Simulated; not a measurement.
# V_O-V_Sr (+1) in a 54-atom cell of SrO (Fm-3m), part 2 of 2

How does the lattice of SrO (Fm-3m) respond to V_O-V_Sr at charge +1, and which states lie at the filling edge? The model is a cell of 54 host atoms with 1 O and 1 Sr taken out.

Plane-wave PAW DFT, r2SCAN; relaxation and single points of a defect supercell at fixed charge in a uniform background.

So far: The starting structure; Relaxing the atoms, r2SCAN.

## Step 3: Single point on the relaxed structure

Level of this step: plane-wave PAW DFT, r2SCAN; single point of a charged defect supercell on the structure relaxed with r2SCAN; PAW set soft_1.

The relaxed structure is kept and the sampling changed to a 2×2×2 shifted mesh. This run also reports how far each state near the gap is spread, and the spin density at the nuclei.

The sampling is now a 2×2×2 shifted mesh.

Contents of qp1_M1.point/input.yaml:

```yaml
crystal:
  checkpoint: "../qp1_M1.relax.run"
  host: checkpoint
total_charge: 1
basis:
  ecutwfc: 500
  xc_grid: 2
hamiltonian:
  xc: r2scan
  pseudopotentials: { kind: paw, paw: { folder: soft_1 } }
kpoints:
  mp_grid: { grid: [2, 2, 2], shift: [0.5, 0.5, 0.5] }
magnetization:
  spin_polarized: true
  initial_magnetization: 1
  spin_locking: { lock_magnetization: hard }
scf:
  occupations: { method: fermi_dirac, width: 0.01 }
  max_iter: 60
output:
  forces: true
  eigenvalues: true
  charged_corrections:
    epsilon: 3.86
    static_epsilon: 21.43
    defect_position: [0.583333, 0.583333, 0.416667]
  eigenstates: { localisation: true }
  populations: true
  efg: {}
checkpoint:
  read: "../qp1_M1.relax.run"
  write: "../qp1_M1.point.run"
  compress: false
  write_wavefunctions: false
  write_every: 100000
```

Launch:

```sh
$ dft run input.yaml --threads 4 --pin off --max-ram 15073MiB --backend cpu --events-out ev --progress --plain --runs-dir out
```

Numbers of over 12 decimals in the logs are rounded to 6 here.

Output:

```text
[...]
crystal.checkpoint: the structure is that of <dir>, a `relax` run, at its step 6: its result, under r2scan at a charge of 1 e; 52 atoms read, 0 with a starting moment; crystal.structure_sha256 for this input is
Sr: output.efg is read without spin–orbit coupling, which moves field gradients at and beside such atoms by some per cent and up to a factor of two; PAW files take it under magnetization.noncollinear and magnetization.spin_orbit
[...]
Crystal: 52 atoms, lattice volume = 927.516 Å³
Basis set: ecut = 500 eV, 23505 PW (Γ), exchange–correlation on 160×160×160 points (8 copies of the dense FFT grid, shifted against one another)
Bands: 260, of which v1, the nominal top of the filled ones, is band 208 counted from 1 (207 counted from 0)
Symmetry: 1 space group operations
[...]
k-points: 4 of 8 (time reversal used)
[...]
Stability of the state it starts from, as read at its close in the collinear treatment: not read, because the mixer in use, unlike msr1, does not test its closes by its own steps (another_mixer); its run was given moments
Starting moments: Σ|m| = 1 μB on 52 of 52 sites; this step starts from the density that it was given
[...]
SCF iter  14: F=-107307.637328 eV  HF=-107307.637328 eV  |F-HF|=9.79e-9  |Δ(HF+E_count)|=   2.53e-8  Δρ=7.78e-7 (↑6.33e-7 ↓7.78e-7)  dr2=1.49e-8  dr2_τ=2.17e-10  dr2_m=5.42e-10  M=1.000 μB ∫|m|=1.216 μB  ethr=8.64e-12  ⟨swp⟩=3.0  Hψ=4391  notcnv=0
SCF 1 converged in 14 iterations: F = -107307.637328 eV  dr2 = 1.49e-8
[...]
this state was not tested for a lower state beside it, because the mixer in use, unlike msr1, does not test its closes by its own steps (another_mixer; see scf.mixing.algorithm and scf.lower_state_search)
SCF converged after 14 iterations
Magnetization: 1.0000 μB (208.0000 up, 207.0000 down)
Absolute magnetization: 1.2149 μB (∫|ρ↑−ρ↓|, with the PAW one-centre terms)
[...]
Per-site moments (μB) at R_I (Å): [(-0.000274381, 1.060782), (0.107044, 0.989699), (-0.000276153, 1.060850), [... 49 left out ...]
Free energy (F): -107307.637328 eV
[...]
Internal energy: -107307.634698 eV  (E = F + TS)
E sigma→0 (E₀):  -107307.636013 eV
Entropy (-TS):   -0.002631 eV (-0.051 meV/atom)
Fermi energy:    7.075496 (↑ 8.391424, ↓ 7.075419) eV
[...]
--- Forces (eV/Å), atoms counted from 1 ---
  atom   1  Sr     0.00069727     0.00082744    -0.01818068
  atom   2  O     -0.00084689    -0.00181780     0.00984690
  [... 22 atoms left out ...]
  atom  25  Sr    -0.03082413    -0.03202801     0.00463173
  [... 4 atoms left out ...]
  atom  30  Sr    -0.00724694     0.00709157     0.01238600
  [... 1 atom left out ...]
  atom  32  Sr    -0.01023981     0.00522943     0.01388325
  atom  33  O     -0.02044087     0.01975135    -0.00644975
  [... 1 atom left out ...]
  atom  35  O     -0.02344779     0.01974363    -0.00064830
  [... 6 atoms left out ...]
  atom  42  Sr     0.00768126    -0.00741332     0.01386046
  [... 1 atom left out ...]
  atom  44  Sr     0.00567874    -0.01119573     0.01467486
  atom  45  O      0.02062457    -0.02014209    -0.00714496
  [... 1 atom left out ...]
  atom  47  O      0.01945622    -0.02431593    -0.00057440
  [... 1 atom left out ...]
  atom  49  O      0.00086964     0.00114506     0.00365526
  [... 3 atoms left out ...]
  max |Σ_I F_I| component: 5.00e-3 eV/Å
--- PAW observables at the nuclei: V_zz in 10²¹ V/m², potentials from the cell's mean, atoms counted from 1 ---
  [... 48 lines on atoms farther from the defect left out ...]
  atom  25  Sr V_zz =    +1.942128   η = 0.7188   by run symmetry: allowed
            electrostatic potential = -5510.829983 V   contact ρ = 414135.365459 e/Å³   contact ρ_s (e/Å³): all electrons -0.132903, valence -0.127493
  [... 8 lines on atoms farther from the defect left out ...]
  atom  30  Sr V_zz =   +12.361662   η = 0.1416   by run symmetry: allowed
[...]
atom  32  Sr V_zz =   +12.354705   η = 0.1387   by run symmetry: allowed
[...]
atom  33  O  V_zz =    +4.366990   η = 0.0098   by run symmetry: allowed
[...]
atom  35  O  V_zz =    +4.321388   η = 0.0168   by run symmetry: allowed
[...]
atom  42  Sr V_zz =   +12.360503   η = 0.1422   by run symmetry: allowed
[...]
atom  44  Sr V_zz =   +12.351195   η = 0.1382   by run symmetry: allowed
[...]
atom  45  O  V_zz =    +4.345130   η = 0.0103   by run symmetry: allowed
[...]
atom  47  O  V_zz =    +4.319083   η = 0.0167   by run symmetry: allowed
[...]
atom  49  O  V_zz =    +1.047537   η = 0.2034   by run symmetry: allowed
[...]
--- Charged-cell corrections in eV (Makov–Payne, q = +1.000 e, ε = 3.860 of the electrons, 21.430 with the ions) ---
[...]
E_corr1          = +0.552417  (monopole, q²α_M/2εL)
  F Makov-Payne    = n/a  (the rows are of the electrons' constant alone; dft place-levels tells what screens the charge)
[...]
--- Band table (eV; the first three rows and the last of 8) ---
[...]
[... further k-points left out ...]
--- Löwdin populations: 52 sites ---
  site symbol       q [e]    m [muB]
     0     Sr      8.3291    -0.0004
     1      O      7.3199     0.1131
  [... 22 atoms left out ...]
    24     Sr      8.3217    -0.0034
  [... 4 atoms left out ...]
    29     Sr      8.3130    -0.0018
  [... 1 atom left out ...]
    31     Sr      8.3131    -0.0018
    32      O      7.2830     0.1898
  [... 1 atom left out ...]
    34      O      7.2842     0.1877
  [... 6 atoms left out ...]
    41     Sr      8.3130    -0.0018
  [... 1 atom left out ...]
    43     Sr      8.3131    -0.0018
    44      O      7.2835     0.1889
  [... 1 atom left out ...]
    46      O      7.2843     0.1875
  [... 1 atom left out ...]
    48      O      7.3736     0.0001
  [... 3 atoms left out ...]
  spilling = 0.018024 (of n_electrons = 415.000000)
```

It took 4.6 min on 4 threads of Arm Neoverse V2, shared host; peak memory 6.2 GiB.

Under r2SCAN at a 2×2×2 shifted mesh the largest force component on this structure is 0.04 eV/Å.

From eigenstates.tsv, first k-point; energies on the run's zero. The participation number counts the atoms that a state is spread over, of 52; bands count from 0.

| spin | band | energy (eV) | occupation | participation | largest share on | share |
| --- | --- | --- | --- | --- | --- | --- |
| down | 201 | 6.929 | 1.00 | 18.6 | O43 | 0.09 |
| down | 202 | 6.968 | 1.00 | 17.2 | O4 | 0.10 |
| down | 203 | 6.971 | 1.00 | 20.5 | O31 | 0.08 |
| down | 204 | 7.006 | 1.00 | 13.5 | O29 | 0.21 |
| down | 205 | 7.018 | 1.00 | 17.0 | O27 | 0.10 |
| down | 206 | 7.050 | 0.93 | 10.5 | O29 | 0.26 |
| down | 207 | 7.148 | 0.00 | 9.3 | O35 | 0.15 |
| down | 208 | 9.782 | 0.00 | 8.7 | Sr48 | 0.17 |
| down | 209 | 11.471 | 0.00 | 41.9 | Sr34 | 0.04 |
| down | 210 | 11.489 | 0.00 | 46.5 | Sr1 | 0.03 |
| down | 211 | 11.509 | 0.00 | 45.3 | Sr48 | 0.04 |
| up | 202 | 6.894 | 1.00 | 15.0 | O31 | 0.12 |
| up | 203 | 6.905 | 1.00 | 19.6 | O29 | 0.10 |
| up | 204 | 6.905 | 1.00 | 20.5 | O31 | 0.08 |
| up | 205 | 6.939 | 1.00 | 8.0 | O29 | 0.32 |
| up | 206 | 6.999 | 1.00 | 20.2 | O27 | 0.08 |
| up | 207 | 7.007 | 1.00 | 12.3 | O27 | 0.11 |
| up | 208 | 9.770 | 0.00 | 8.6 | Sr48 | 0.17 |
| up | 209 | 11.470 | 0.00 | 41.9 | Sr34 | 0.04 |
| up | 210 | 11.489 | 0.00 | 46.5 | Sr1 | 0.03 |
| up | 211 | 11.509 | 0.00 | 45.3 | Sr48 | 0.04 |
| up | 212 | 11.953 | 0.00 | 37.9 | Sr48 | 0.08 |

Under r2SCAN at the first k-point of a 2×2×2 shifted mesh, the highest filled state is spin down, spread over 10 of 52 atoms, and the lowest empty one, 0.10 eV above it, is spin down, spread over 9 of 52 atoms.

Löwdin populations of the atoms near the centre, and their excess over far atoms of the same element, which can also hold differences between inequivalent host sites (the log counts sites from 0):

```
atom  distance from the centre (Å)  electrons  excess
Sr42                          3.05      8.313  -0.014
Sr30                          3.05      8.313  -0.014
 O45                          3.05      7.283  -0.075
Sr44                          3.05      8.313  -0.014
 O33                          3.05      7.283  -0.075
Sr32                          3.05      8.313  -0.014
 O47                          3.06      7.284  -0.074
 O35                          3.06      7.284  -0.074
```

The largest moments in the atoms' spheres: O33 0.17, O45 0.17, O35 0.17, O47 0.17, O2 0.11, O31 0.04 μB.

Isotropic hyperfine couplings from the contact spin densities (Fermi contact term with core polarisation, no dipolar part), the largest:

```csv
atom,isotope,distance from the centre (Å),contact spin density (e/Å³),A (MHz)
O33,17O,3.05,0.162,-14.5
O45,17O,3.05,0.161,-14.5
O35,17O,3.06,0.160,-14.4
O47,17O,3.06,0.160,-14.4
O2,17O,6.40,0.104,-9.3
Sr25,87Sr,3.81,-0.133,3.8
Sr28,87Sr,3.82,-0.132,3.8
Sr15,87Sr,3.82,-0.121,3.5
Sr38,87Sr,3.82,-0.121,3.5
O31,17O,5.91,0.0382,-3.4
```

From the caveats of place-levels on the r2SCAN run of this state at a 2×2×2 shifted mesh, each cut to its opening words:

- charge +1 (1 μB): it parts from the run at its places by a charge that spreads by about 2.7 Å along one vector (1.5 Å or more is wide), by its potential at epsilon 3.86, taken [...]
- charge +1 (1 μB): its alignment with the host at atomic sites is doubtful: the cell is too small to show whether the defect's potential has decayed: take a larger one
- charge +1 (1 μB): the far atoms show a dipole or second moment of the defect's charge, for which the correction takes or leaves out 8.54 eV: further moments aren't read, and the [...]
- charge +1 (1 μB): flagged: stability check not made

## Step 4: Results

| Quantity | Value |
| --- | --- |
| charge | +1 |
| total moment | 1.00 μB, locked in the input |
| energy gained in the first finished relaxation of this state as set up | 2.22 eV, from the randomly displaced start |
| largest displacement from the ideal sites | 0.21 Å |
| atoms nearest to the centre | Sr 3.05, Sr 3.05, O 3.05, Sr 3.05, O 3.05, Sr 3.05, O 3.06, O 3.06 Å |
| correction by place-levels, image charge and alignment (r2SCAN) | -0.43 eV |
| highest filled state at the first k-point | spin down, spread over 10 of 52 atoms |
| lowest empty state at the first k-point | 0.10 eV above it, spin down, spread over 9 of 52 atoms |
| largest moment in an atom's sphere | 0.17 μB on O33; 3 others come within a tenth of that |
| largest contact hyperfine coupling | -14.5 MHz (17O, O33) |

In words: At charge +1 the cell relaxes by 2.22 eV from its start (a figure that depends in part on that start) in its first finished relaxation; after the last one (r2SCAN) atoms stand up to 0.21 Å from the ideal sites; at the first k-point the highest filled state is spread over 10 of 52 atoms and the lowest empty one lies 0.10 eV above it. place-levels (r2SCAN) holds charge +1 at 1 μB, and puts (+1/0) at 0.09 eV above the valence top, with a gap of 3.80 eV. The energy fell by 2.223 eV from the randomly displaced start; against the sites as typed, O29 ends farthest off, by 0.21 Å, once the mean shift is taken out. Against a neutral run at the same places, place-levels reads the difference in charge as wide (2.69 Å where it is widest against the cell, wide from 1.55 Å); the carrier so read can be that of either run. Keep in mind: r2SCAN makes the gap too small and tends to spread out bound carriers.

[Logs are printed without paths, hosts, clocks, repeated set-up lines and the standing remarks that a program may print on its own settings, such as how far it seeks lower states.]

[Hosts, paths, dates, database ids (printed as entryN), source tags and the programs' standing remarks are cut or masked in the printed files.]

[A defect's name tells the site on which it was built; relaxed atoms can leave that site.]

[For some hosts the program warned that the k-mesh of the response run may be too coarse for force constants and the static dielectric constant; such warnings are not shown here.]
